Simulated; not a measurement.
# NaHF2: complex band structure, part 3 of 3

Aim: the decay constants that govern tunnelling through NaHF2.

PBE DFT, plane waves, PAW files (the session's first sound run).

So far, gap on the k-mesh (eV): step 2 (band edges, PBE) 6.48; step 3 (decaying states in the gap, plane (100), k-mesh 7×9×9, PBE) 6.49; step 5 (decaying states in the gap, plane (010), k-mesh 7×8×8, PBE) 6.48; step 7 (band edges at another level, PBEsol) 6.41; step 8 (complex bands at another level, PBEsol) 6.43.

## Step 9: The same cell, other settings: output.transmission.temperature = 150.0

This step: PBE DFT, plane waves, PAW files; complex bands by layer matching along the plane's normal; changed: output.transmission.temperature = 150.0.

This run repeats an earlier one, its twin (the complex run, plane (100)), with one setting changed (output.transmission.temperature; files written aside). It is meant to test how the leads' temperature enters. Where the input is shown as a difference, that is against the step before, not the twin.

input.yaml reads:

```yaml
crystal:
  lattice:
    - [3.2442197669, 0.0, 0.0]
    - [0.0, 5.723348, 0.0]
    - [0.4034374489, 2.861674, 2.5017694444]
  atoms:
    - { symbol: Na, position: [0.5, 0.737248, 0.0] }
    - { symbol: H, position: [0.0, 0.098317, 0.0] }
    - { symbol: F, position: [0.10938, 0.876859, 0.406615] }
    - { symbol: F, position: [0.89062, 0.283474, 0.593385] }
kpoints:
  mp_grid: { grid: [7, 9, 9] }
scf:
  occupations: { method: fixed }
hamiltonian:
  xc: pbe
output:
  eigenvalues: true
  transmission:
    leads: [[0, 0]]
    kpoints: [[0.0, 0.0], [0.5, 0.0]]
    e_range: [-1.0, 7.48]
    de: 0.17
    temperature: 150.0
```

Launch:

```
$ dft run input.yaml --threads 2 --pin off --max-ram 4096MiB --backend cpu --events-out ev --progress --plain --runs-dir out
```

Numbers of over 12 decimals in the logs are rounded to 6 here.

Output:

```text
[...]
Crystal: 4 atoms, lattice volume = 46.452 Å³
Basis set: ecut = 420 eV, 905 PW (Γ)
Bands: 16, of which v1, the nominal top of the filled ones, is band 12 counted from 1 (11 counted from 0)
Symmetry: 2 space group operations
[...]
k-points: 160 of 567 (time reversal used)
[...]
SCF iter   1: F=—  HF=-3122.189792 eV  |F-HF|=—  |Δ(HF+E_count)|=         —  Δρ=1.21e-3  dr2=3.10e-4  ethr=1.77e-3  ⟨swp⟩=4.2  Hψ=11952  notcnv=0  defer=233
[...]
SCF iter   6: F=-3122.190882 eV  HF=-3122.190882 eV  |F-HF|=9.65e-10  |Δ(HF+E_count)|=   5.70e-8  Δρ=2.23e-6  dr2=9.26e-10  ethr=1.32e-10  ⟨swp⟩=4.1  Hψ=10623  notcnv=0
SCF 1 converged in 6 iterations: F = -3122.190882 eV  dr2 = 9.26e-10
[...]
transmission: 4 of 8 steps passed
transmission: 8 of 8 steps passed
SCF converged after 6 iterations
Free energy (F): -3122.190882 eV
[...]
Internal energy: -3122.190882 eV  (E = F + TS)
E sigma→0 (E₀):  -3122.190882 eV
Fermi energy:    -1.093186 eV
[...]
--- Band table (eV; the first three rows and the last of 160) ---
  k-point 0: bands = [... 8 lower, -1.7839, -1.7358, -1.5804, -1.5475, 5.3995, 12.0980, 14.3879, 15.2368]
  k-point 1: bands = [... 8 lower, -1.9193, -1.7310, -1.6170, -1.4896, 5.8781, 11.7197, 13.7661, 15.4534]
  k-point 2: bands = [... 8 lower, -2.2346, -1.6922, -1.6066, -1.3364, 7.0734, 11.1344, 12.4288, 15.0076]
  k-point 159: bands = [... 8 lower, -2.3198, -1.9601, -1.7015, -1.4164, 9.9695, 11.4140, 12.4526, 13.0925]
--- Transmission ---
  basis      : 161 plane waves across, 4 finite elements along
  points     : 2, as listed
[...]
crystal 0  : Na1H1F2, at the sites [0, 0], period 2.5018 Å: whole cells are its period
[...]
channels       : 0.000000e0 a spin
[...]
slowest decay  : 0.5351 /Å at (0.0000, 0.0000)
```

Wall time 17 s (2 threads of Intel Xeon 6975P-C (Granite Rapids), shared host); peak memory 0.47 GiB; 31 s of CPU time.

This step gave:

- free energy: -3122.1909 eV
- Fermi energy: -1.093 eV
- gap on the k-mesh: 6.493 eV
- level to which the leads are filled: 3.246 eV from the Fermi level
- decay constant at the filling level, zone centre: 0.5351 Å⁻¹
- decay constant at the filling level, slowest listed point: 0.5351 Å⁻¹

K parallel (0, 0); values up to 1.5 1/Å, a degenerate pair printed once or twice; energies at which all values exceed this have no row. Table of Im kz of the slowest decaying states by energy, zero at the highest filled level on the SCF mesh:

| energy (eV) | decay 1 (Å⁻¹) | decay 2 (Å⁻¹) | decay 3 (Å⁻¹) | decay 4 (Å⁻¹) |
| --- | --- | --- | --- | --- |
| -1.000 | 0.986 | 1.08 | 1.08 | 1.45 |
| -0.490 | 0.171 | 0.461 | 0.472 | 0.901 |
| 0.020 | 0.113 | 0.341 | 0.415 | 0.839 |
| 0.530 | 0.430 | 0.508 | 0.785 | 0.884 |
| 1.040 | 0.483 | 0.570 | 0.931 | 1.00 |
| 1.550 | 0.515 | 0.615 | 0.970 | 1.13 |
| 2.060 | 0.534 | 0.648 | 1.00 | 1.22 |
| 2.570 | 0.541 | 0.672 | 1.03 | 1.27 |
| 3.080 | 0.538 | 0.689 | 1.05 | 1.27 |
| 3.420 | 0.531 | 0.697 | 1.06 | 1.27 |
| 3.930 | 0.511 | 0.705 | 1.07 | 1.26 |
| 4.440 | 0.480 | 0.708 | 1.09 | 1.25 |
| 4.950 | 0.434 | 0.706 | 1.09 | 1.24 |
| 5.460 | 0.370 | 0.699 | 1.10 | 1.23 |
| 5.970 | 0.273 | 0.688 | 1.10 | 1.22 |
| 6.480 | 0.0424 | 0.673 | 1.11 | 1.20 |
| 6.990 | 0.653 | 1.11 | 1.19 | 1.30 |

K parallel (0.5, 0); values up to 1.5 1/Å, a degenerate pair printed once or twice; energies at which all values exceed this have no row. Table of Im kz of the slowest decaying states by energy, zero at the highest filled level on the SCF mesh:

| energy (eV) | decay 1 (Å⁻¹) | decay 2 (Å⁻¹) | decay 3 (Å⁻¹) | decay 4 (Å⁻¹) |
| --- | --- | --- | --- | --- |
| -1.000 | 0.0791 | 0.288 | 1.24 | - |
| -0.490 | 0.0947 | 0.121 | 1.05 | - |
| 0.020 | 0.472 | 0.474 | 0.523 | 0.963 |
| 0.530 | 0.596 | 0.615 | 0.996 | 1.22 |
| 1.040 | 0.676 | 0.702 | 1.04 | 1.31 |
| 1.550 | 0.734 | 0.763 | 1.08 | 1.35 |
| 2.060 | 0.779 | 0.809 | 1.11 | 1.38 |
| 2.570 | 0.814 | 0.845 | 1.13 | 1.39 |
| 3.080 | 0.843 | 0.873 | 1.15 | 1.40 |
| 3.420 | 0.859 | 0.888 | 1.16 | 1.40 |
| 3.930 | 0.856 | 0.880 | 0.958 | 1.17 |
| 4.440 | 0.833 | 0.898 | 1.01 | 1.18 |
| 4.950 | 0.814 | 0.913 | 1.06 | 1.19 |
| 5.460 | 0.794 | 0.927 | 1.10 | 1.19 |
| 5.970 | 0.771 | 0.940 | 1.14 | 1.19 |
| 6.480 | 0.744 | 0.953 | 1.18 | 1.19 |
| 6.990 | 0.712 | 0.967 | 1.20 | 1.21 |

The temperature enters the conductance and not T(E) itself. No conductance was computed here for it to change.

## Step 10: The same cell, other settings

This step: PBE DFT, plane waves, PAW files; complex bands by layer matching along the plane's normal; changed: output.transmission.e_range = [-0.1, 0.1], output.transmission.de = 0.1.

This run repeats an earlier one, its twin (the complex run, plane (100)), with two settings changed (output.transmission.e_range, output.transmission.de; files written aside). It is meant to test what the energy window and step decide. Where the input is shown as a difference, that is against the step before, not the twin.

Edit input.yaml of step 9 so:

```diff
@@ -21,4 +21,3 @@
     kpoints: [[0.0, 0.0], [0.5, 0.0]]
-    e_range: [-1.0, 7.48]
-    de: 0.17
-    temperature: 150.0
+    e_range: [-0.1, 0.1]
+    de: 0.1
```

Output:

```text
[...]
Crystal: 4 atoms, lattice volume = 46.452 Å³
Basis set: ecut = 420 eV, 905 PW (Γ)
Bands: 16, of which v1, the nominal top of the filled ones, is band 12 counted from 1 (11 counted from 0)
Symmetry: 2 space group operations
[...]
k-points: 160 of 567 (time reversal used)
[...]
SCF iter   1: F=—  HF=-3122.189792 eV  |F-HF|=—  |Δ(HF+E_count)|=         —  Δρ=1.21e-3  dr2=3.10e-4  ethr=1.77e-3  ⟨swp⟩=4.2  Hψ=11952  notcnv=0  defer=233
[...]
SCF iter   6: F=-3122.190882 eV  HF=-3122.190882 eV  |F-HF|=9.65e-10  |Δ(HF+E_count)|=   5.70e-8  Δρ=2.23e-6  dr2=9.26e-10  ethr=1.32e-10  ⟨swp⟩=4.1  Hψ=10623  notcnv=0
SCF 1 converged in 6 iterations: F = -3122.190882 eV  dr2 = 9.26e-10
[...]
transmission: 8 of 8 steps passed
SCF converged after 6 iterations
Free energy (F): -3122.190882 eV
[...]
Internal energy: -3122.190882 eV  (E = F + TS)
E sigma→0 (E₀):  -3122.190882 eV
Fermi energy:    -1.093186 eV
[...]
--- Band table (eV; the first three rows and the last of 160) ---
  k-point 0: bands = [... 8 lower, -1.7839, -1.7358, -1.5804, -1.5475, 5.3995, 12.0980, 14.3879, 15.2368]
  k-point 1: bands = [... 8 lower, -1.9193, -1.7310, -1.6170, -1.4896, 5.8781, 11.7197, 13.7661, 15.4534]
  k-point 2: bands = [... 8 lower, -2.2346, -1.6922, -1.6066, -1.3364, 7.0734, 11.1344, 12.4288, 15.0076]
  k-point 159: bands = [... 8 lower, -2.3198, -1.9601, -1.7015, -1.4164, 9.9695, 11.4140, 12.4526, 13.0925]
--- Transmission ---
  basis      : 161 plane waves across, 4 finite elements along
  points     : 2, as listed
[...]
crystal 0  : Na1H1F2, at the sites [0, 0], period 2.5018 Å: whole cells are its period
[...]
channels       : 0.000000e0 a spin
[...]
slowest decay  : 0.3585 /Å at (0.0000, 0.0000)
```

The job ended after 7.9 s (2 threads; peak memory 0.41 GiB).

K parallel (0, 0); values up to 1.5 1/Å, a degenerate pair printed once or twice; energies at which all values exceed this have no row. Table of Im kz of the slowest decaying states by energy, zero at the highest filled level on the SCF mesh:

| energy (eV) | decay 1 (Å⁻¹) | decay 2 (Å⁻¹) | decay 3 (Å⁻¹) | decay 4 (Å⁻¹) |
| --- | --- | --- | --- | --- |
| -0.1000 | 0.309 | 0.384 | 0.834 | 0.981 |
| 0.0000 | 0.336 | 0.410 | 0.838 | 1.06 |
| 0.1000 | 0.359 | 0.361 | 0.433 | 0.844 |

K parallel (0, 0). The Re kz of states that move upwards, channel 1 by energy, zero at the highest filled level on the SCF mesh:

| energy (eV) | Re kz of states that move upwards, channel 1 (Å⁻¹) |
| --- | --- |
| -0.1000 | 0.821 |
| 0.0000 | 1.12 |
| 0.1000 | - |

K parallel (0.5, 0); values up to 1.5 1/Å, a degenerate pair printed once or twice; energies at which all values exceed this have no row. Table of Im kz of the slowest decaying states by energy, zero at the highest filled level on the SCF mesh:

| energy (eV) | decay 1 (Å⁻¹) | decay 2 (Å⁻¹) | decay 3 (Å⁻¹) | decay 4 (Å⁻¹) |
| --- | --- | --- | --- | --- |
| -0.1000 | 0.421 | 0.430 | 0.966 | 1.46 |
| 0.0000 | 0.464 | 0.468 | 0.477 | 0.963 |
| 0.1000 | 0.497 | 0.501 | 0.672 | 0.965 |

## Step 11: What came out

```json
{"band gap": "6.48 eV", "least decay constant at mid-gap, normal to (100)": "0.535 Å⁻¹", "least decay constant at mid-gap, normal to (010)": "0.570 Å⁻¹", "least decay constant on a mesh, normal to (100)": "0.535 Å⁻¹", "least decay constant on a mesh, normal to (010)": "0.569 Å⁻¹", "least decay constant, PBEsol": "0.531 Å⁻¹"}
```

In words: With PBE, the slowest decay at the wavevectors tried is κ = 0.535 Å⁻¹, normal to (100). Through such a film the transmission near mid-gap falls as exp(−2κd), a factor of ten every 2.2 Å. The directions tried decay at nearly the same rate. A free electron under a barrier of half the gap would need a mass of 0.34 mₑ to decay at this rate. With PBEsol the gap goes from 6.48 to 6.41 eV and the decay constant, over the first 2 listed wavevectors, from 0.535 to 0.531 Å⁻¹. A semilocal functional narrows gaps, so real decay constants are likely larger.

[Logs are printed without paths, hosts, clocks, repeated set-up lines and the standing remarks that a program may print on its own settings, such as how far it seeks lower states.]

[Hosts, paths, dates, database ids (printed as entryN), source tags and the programs' standing remarks are cut or masked in the printed files.]
